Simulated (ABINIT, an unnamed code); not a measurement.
# A GW run on WO3 (Pm-3m) in ABINIT, with inputs changed

A base run on WO3 (Pm-3m), then changed inputs.

Program: ABINIT 10.8.3. Level of theory: LDA and many-body steps on it, plane waves. Results are calculated unless marked as measured.

## Step 1: Set-up

Symmetry: Pm-3m, No. 221, cubic system. The conventional cell has a = 3.806 Å, b = 3.806 Å, c = 3.806 Å, α = 90.00°, β = 90.00°, γ = 90.00°. Nearest to W lie 6 O at 1.90 Å. Nearest to O lie 2 W at 1.90 Å. Farther neighbours and most contacts between anions are not listed.

Coordinates:

```cif
data_structure
_symmetry_space_group_name_H-M 'Pm-3m'
_symmetry_Int_Tables_number 221
_cell_length_a 3.8062
_cell_length_b 3.8062
_cell_length_c 3.8062
_cell_angle_alpha 90.000
_cell_angle_beta 90.000
_cell_angle_gamma 90.000
_cell_volume 55.14
loop_
_atom_site_label
_atom_site_type_symbol
_atom_site_symmetry_multiplicity
_atom_site_Wyckoff_symbol
_atom_site_fract_x
_atom_site_fract_y
_atom_site_fract_z
_atom_site_occupancy
W1 W 1 a 0.00000 0.00000 0.00000 1
O1 O 3 d 0.00000 0.00000 0.50000 1
```

The cell and positions are those that the Materials Project relaxed with its own functionals (PBE, PBE+U or r2SCAN), kept fixed. Spin-orbit coupling is left out unless a step names it.

## Step 2: Screening, 4×4×4 mesh, 52 bands, screening to 114.3 eV

This step: ABINIT 10.8.3; RPA screening on LDA, plane waves, norm-conserving pseudopotentials.

The RPA dielectric matrix is built and inverted for each q.

run.abi

```
acell 3*1.0 Angstrom
rprim 
  3.806204750000 0.000000000000 0.000000000000
  0.000000000000 3.806204750000 0.000000000000
  0.000000000000 0.000000000000 3.806204750000
ntypat 2
znucl 74 8
natom 4
typat 1 2 2 2
xred 
  0.000000000000 0.000000000000 0.000000000000
  0.000000000000 0.000000000000 0.500000000000
  0.000000000000 0.500000000000 0.000000000000
  0.500000000000 0.000000000000 0.000000000000
pp_dirpath "pseudos"
pseudos "W.upf, O.upf"
ecut 36
ngkpt 4 4 4
nshiftk 1
shiftk 0 0 0
kptopt 1
chksymbreak 0
istwfk *1
occopt 1
irdwfk 1
optdriver 3
nband 52
ecuteps 4.2
inclvkb 2
awtr 1
symchi 1
indata_prefix "in"
outdata_prefix "out"
tmpdata_prefix "tmp"
```

Launch:

```sh
$ OMP_NUM_THREADS=1 mpirun -n 4 abinit run.abi > log
```

The log of the run:

```text
.Version 10.8.3 of ABINIT. v10.8.2 released Aug 2026.

 Symmetries : space group Pm -3 m (#221); Bravais cP (primitive cubic)
[... echo of the input left out ...]
== DATASET  1 ==================================================================
-   mpi_nproc: 4, omp_nthreads: 1 (-1 if OMP is not activated)

--- !DatasetInfo
iteration_state: {dtset: 1, }
dimensions: {natom: 4, nkpt: 10, mband: 52, nsppol: 1, nspinor: 1, nspden: 1, mpw: 3887, }
cutoff_energies: {ecut:  36.0, pawecutdg:  -1.0, }
electrons: {nelect:   3.20000000E+01, charge:   0.00000000E+00, occopt:   1.00000000E+00, tsmear:   1.00000000E-02, }

 SCREENING: Calculation of the susceptibility and dielectric matrices

 Based on a program developped by R.W. Godby, V. Olevano, G. Onida, and L. Reining.
 Incorporated in ABINIT by V. Olevano, G.-M. Rignanese, and M. Torrent.
.Using double precision arithmetic ; gwpc =  8

[... cell and pseudopotentials left out ...]
--------------------------------------------------------------------------------

 ==== K-mesh for the wavefunctions ====
 Number of points in the irreducible wedge :    10
[... list of points left out ...]
 Together with 48 symmetry operations and time-reversal symmetry
 yields    64 points in the full Brillouin Zone.

 ==== Q-mesh for the screening function ====
 Number of points in the irreducible wedge :    10
[... list of points left out ...]
 Together with 48 symmetry operations and time-reversal symmetry
 yields    64 points in the full Brillouin Zone.

 setmesh: FFT mesh size selected  =    27x   27x   27
          total number of points  =        19683

 vcoul_init : cutoff-mode = AUXILIARY_FUNCTION
 q-points for optical limit:   1
     1)      0.000010    0.000020    0.000030

- screening: taking advantage of time-reversal symmetry
- Maximum band index for partially occupied states nbvw = 16
- Remaining bands to be divided among processors   nbcw = 36
- Number of bands treated by each node ~9

 Number of electrons calculated from density =   32.0000; Expected =   32.0000
 average of density, n =  0.085996
 r_s =    1.4054
 omega_plasma =   28.2875 [eV]

 calculating chi0 at frequencies [eV] :
  1    0.000000E+00    0.000000E+00
  2    0.000000E+00    2.828747E+01

--------------------------------------------------------------------------------
  q-point number  1        q = ( 0.000000, 0.000000, 0.000000) [r.l.u.]
--------------------------------------------------------------------------------
[... chi0 elements left out ...]
 For q-point:  0.000010 0.000020 0.000030
  dielectric constant =  16.5078
  dielectric constant without local fields =  17.2351

  Average fulfillment of the sum rule on Im[epsilon] for q-point    1 :     43.22  [%]
[... wings left out ...]
  q-point number  2        q = ( 0.250000, 0.000000, 0.000000) [r.l.u.]
--------------------------------------------------------------------------------
[... chi0 elements left out ...]
  Average fulfillment of the sum rule on Im[epsilon] for q-point    2 :     66.05  [%]

 [... 8 further q-points ...]
```

The job ended after 19 s (4 MPI ranks of Arm Neoverse V1, shared host; peak memory 0.86 GiB).

This step gave:

```
ε∞ with local fields, on this mesh, along the program's q direction : 16.51
the same without local fields                                       : 17.24
plasma frequency                                                    : 28.29 eV
plane waves in the screening matrix                                 : 171
```

Local fields lower ε∞ by 4 %. On a Γ-centred mesh this coarse the value itself is usually too large, while a short band sum pulls it down.

## Step 3: Base

The self-energy is evaluated for the states that the input lists, and the levels follow from it, in one-shot runs by the linearised quasiparticle equation.

This step: G0W0 on LDA, plane waves, norm-conserving pseudopotentials.

run.abi: that of step 2 with these lines changed.

```diff
@@ -25,8 +25,17 @@
 irdwfk 1
-optdriver 3
+optdriver 4
 nband 52
+gwcalctyp 0
+ecutsigx 36
+symsigma 1
+nkptgw 2
+kptgw 
+  0.5000000000 0.5000000000 0.5000000000
+  0.0000000000 0.0000000000 0.0000000000
+bdgw 
+  14 19
+  14 19
 ecuteps 4.2
-inclvkb 2
-awtr 1
-symchi 1
+irdscr 1
+ppmodel 1
 indata_prefix "in"
```

The log of the run:

```text
.Version 10.8.3 of ABINIT. v10.8.2 released Aug 2026.

 Symmetries : space group Pm -3 m (#221); Bravais cP (primitive cubic)
[... echo of the input left out ...]
== DATASET  1 ==================================================================
-   mpi_nproc: 4, omp_nthreads: 1 (-1 if OMP is not activated)

--- !DatasetInfo
iteration_state: {dtset: 1, }
dimensions: {natom: 4, nkpt: 10, mband: 52, nsppol: 1, nspinor: 1, nspden: 1, mpw: 3887, }
cutoff_energies: {ecut:  36.0, pawecutdg:  -1.0, }
electrons: {nelect:   3.20000000E+01, charge:   0.00000000E+00, occopt:   1.00000000E+00, tsmear:   1.00000000E-02, }

 SIGMA: Calculation of the GW corrections

 Based on a program developped by R.W. Godby, V. Olevano, G. Onida, and L. Reining.
 Incorporated in ABINIT by V. Olevano, G.-M. Rignanese, and M. Torrent.
.Using double precision arithmetic ; gwpc =  8

[... cell and pseudopotentials left out ...]
--------------------------------------------------------------------------------

 ==== K-mesh for the wavefunctions ====
 Number of points in the irreducible wedge :    10
[... list of points left out ...]
 Together with 48 symmetry operations and time-reversal symmetry
 yields    64 points in the full Brillouin Zone.

 ==== Q-mesh for screening function ====
 Number of points in the irreducible wedge :    10
[... list of points left out ...]
 Together with 48 symmetry operations and time-reversal symmetry
 yields    64 points in the full Brillouin Zone.

 vcoul_init : cutoff-mode = AUXILIARY_FUNCTION
 q-points for optical limit:   1
     1)      0.000010    0.000020    0.000030
 setmesh: FFT mesh size selected  =    40x   40x   40
          total number of points  =        64000

 Number of electrons calculated from density =   32.0000; Expected =   32.0000
 average of density, n =  0.085996
 r_s =    1.4054
 omega_plasma =   28.2875 [eV]

 === KS Band Gaps ===
  >>>> For spin  1
   Minimum direct gap =   1.6020 [eV], located at k-point      :   0.0000  0.0000  0.0000
   Fundamental gap    =   0.5376 [eV], Top of valence bands at :   0.5000  0.5000  0.5000
                                       Bottom of conduction at :   0.0000  0.0000  0.0000
 SIGMA fundamental parameters:
 PLASMON POLE MODEL  1
 number of plane-waves for SigmaX                 3887
 number of plane-waves for SigmaC and W            171
 number of plane-waves for wavefunctions          3887
 number of bands                                    52
 number of independent spin polarizations            1
 number of spinorial components                      1
 number of k-points in IBZ                          10
 number of q-points in IBZ                          10
 number of symmetry operations                      48
 number of k-points in BZ                           64
 number of q-points in BZ                           64
 number of frequencies for dSigma/dE                 9
 frequency step for dSigma/dE [eV]                0.25
 number of omega for Sigma on real axis              0
 max omega for Sigma on real axis  [eV]           0.00
 zcut for avoiding poles [eV]                     0.10

 EPSILON^-1 parameters (SCR file):
 dimension of the eps^-1 matrix on file            171
 dimension of the eps^-1 matrix used               171
 number of plane-waves for wavefunctions          3887
 number of bands                                    52
 number of q-points in IBZ                          10
 number of frequencies                               2
 number of real frequencies                          1
 number of imag frequencies                          1

 matrix elements of self-energy operator (all in [eV])

 Perturbative Calculation

--- !SelfEnergy_ee
iteration_state: {dtset: 1, }
kpoint     : [   0.500,    0.500,    0.500, ]
spin       : 1
KS_gap     :    5.462
QP_gap     :    6.828
Delta_QP_KS:    1.366
data: !SigmaeeData |
     Band     E0 <VxcDFT>   SigX SigC(E0)      Z dSigC/dE  Sig(E)    E-E0       E
       14   3.469 -20.303 -25.341   5.563   0.744  -0.344 -19.912   0.391   3.860
       15   3.469 -20.303 -25.341   5.563   0.744  -0.344 -19.912   0.391   3.860
       16   3.469 -20.303 -25.341   5.563   0.744  -0.344 -19.912   0.391   3.860
       17   8.931 -19.316 -12.406  -4.616   0.766  -0.306 -17.559   1.757  10.688
       18   8.931 -19.316 -12.406  -4.616   0.766  -0.306 -17.559   1.757  10.688
       19   8.931 -19.316 -12.406  -4.616   0.766  -0.306 -17.559   1.757  10.688

--- !SelfEnergy_ee
iteration_state: {dtset: 1, }
kpoint     : [   0.000,    0.000,    0.000, ]
spin       : 1
KS_gap     :    1.602
QP_gap     :    2.764
Delta_QP_KS:    1.162
data: !SigmaeeData |
     Band     E0 <VxcDFT>   SigX SigC(E0)      Z dSigC/dE  Sig(E)    E-E0       E
[...]
17   4.007 -16.564 -11.423  -3.322   0.805  -0.242 -15.100   1.464   5.471
       18   4.007 -16.564 -11.423  -3.322   0.805  -0.242 -15.100   1.464   5.471
       19   4.007 -16.564 -11.423  -3.322   0.805  -0.242 -15.100   1.464   5.471

== END DATASET(S) ==============================================================
================================================================================

 -outvars: echo values of variables after computation  --------
           etotal      0.0000000000E+00
            nband          52
             nkpt          10
          spgroup         221
 [... the other variables as echoed above ...]

 Calculation completed.
```

Run time: 5.5 s. Hardware: 4 MPI ranks; peak memory 0.6 GiB; 22 s of CPU time.

This step gave:

```yaml
g0w0_gap_on_the_points_computed: 1.611 eV
starting_gap_on_the_mesh: 0.5376 eV
k_of_the_valence_top: 0.5, 0.5, 0.5
k_of_the_conduction_bottom: 0, 0, 0
z_at_the_valence_top: 0.744
z_at_the_conduction_bottom: 0.805
least_direct_g0w0_gap_on_the_computed_points: 2.765 eV
```

The gap on the mesh goes from 0.54 eV to 1.61 eV, a correction of +1.07 eV.

[end of part 1 of 2]

[Paths, hosts, dates, memory and timing lines, banners, echoed tables and standing remarks are left out of the program output.]

[Logs are printed without paths, hosts, clocks, repeated set-up lines and the standing remarks that a program may print on its own settings, such as how far it seeks lower states.]

[Runs of the session that timed out or met a known fault of the program may be left out.]

[Hosts, paths, dates, database ids (printed as entryN), source tags and the programs' standing remarks are cut or masked in the printed files.]

[G0W0 gaps are taken among the corrected bands and points alone; a level outside them can change the order at an edge.]

[Where the unnamed code stands beside ABINIT at settings called matched, ABINIT's density can come from a denser mesh and the files from another edition; pairs whose starting gaps differed by over 0.03 eV were left out, so agreement reads better than it is.]
